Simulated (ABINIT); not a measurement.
In doubt: a PseudoDojo file used here is known to give poor structures and forces, which bears on pressures, cells, forces and phonons.

Two runs on CuCl (Nantokite).

The database entry behind the starting cell differs from later determinations by our own check (0.1 to 0.3 % short, probably kX units), so it need not match the best structure at ambient conditions.

The structure is cubic, space group F-43m (No. 216). The conventional cell has a = 5.406 Å, b = 5.406 Å, c = 5.406 Å, α = 90.00°, β = 90.00°, γ = 90.00°. Cu has 4 Cl at 2.34 Å nearest. Nearest to Cl lie 4 Cu at 2.34 Å. Farther neighbours and most contacts between anions are not listed.

```
Cu Cl
1.0
     0.00000    2.70285    2.70285
     2.70285    0.00000    2.70285
     2.70285    2.70285    0.00000
Cu Cl
1 1
Direct
  0.00000 0.00000 0.00000
  0.25000 0.25000 0.25000
```

The cell and positions come from the Crystallography Open Database and are kept as given unless a step says otherwise.

The first (ABINIT, G0W0 on PBE, norm-conserving files, 4×4×4 mesh, 116 bands, screening to 163.3 eV, Godby-Needs plasmon pole) moved the gap on the mesh from 0.53 eV to 1.09 eV.

**Question.** What gap does the second give (ABINIT, evGW on PBE, norm-conserving files, 4×4×4 mesh, 116 bands, screening to 163.3 eV, Godby-Needs plasmon pole, carried to self-consistency)?

1.89 eV, that is +0.80 eV from the first. Updating W too weakens the screening and widens the gap further.

The 4×4×4 mesh is coarse for this cell, which bears on the long-range parts of exchange and screening.

In the updated screening the q = 0 part is built from Kohn-Sham bands under a rigid shift, the other q from the quasiparticle levels.

Measured cost of this study's runs, whether or not they are used above (ABINIT, PBE, CuCl, 2 atoms, cutoff 42 Ha), all on 8 MPI ranks of Arm Neoverse V2, shared host:

| run | k-mesh | bands | screening cutoff | frequencies | runs | wall time |
| --- | --- | --- | --- | --- | --- | --- |
| SCF | 6×6×6 | – | – | – | 1 | 8.9 s |
| states at fixed density | 4×4×4 | 124 | – | – | 1 | 31 s |
| screening | 4×4×4 | 116 | 6 Ha | plasmon pole | 1 | 14 s |
| G0W0 self-energy | 4×4×4 | 116 | 6 Ha | plasmon pole | 1 | 3.3 s |
| screening, one cycle | 4×4×4 | 116 | 6 Ha | plasmon pole | 10 | 4 to 13 s each |
| evGW self-energy, one cycle | 4×4×4 | 116 | 6 Ha | plasmon pole | 5 | 63 s each |

Each time is that of one step. Some steps read the files of earlier runs, which need not all be listed here.

[Paths, hosts, dates, memory and timing lines, banners, echoed tables and standing remarks are left out of the program output.]

[Logs are printed without paths, hosts, clocks, repeated set-up lines and the standing remarks that a program may print on its own settings, such as how far it seeks lower states.]

[Runs of the session that timed out or met a known fault of the program may be left out.]

[Hosts, paths, dates, database ids (printed as entryN), source tags and the programs' standing remarks are cut or masked in the printed files.]

[G0W0 gaps are taken among the corrected bands and points alone; a level outside them can change the order at an edge.]

[Where the unnamed code stands beside ABINIT at settings called matched, ABINIT's density can come from a denser mesh and the files from another edition; pairs whose starting gaps differed by over 0.03 eV were left out, so agreement reads better than it is.]
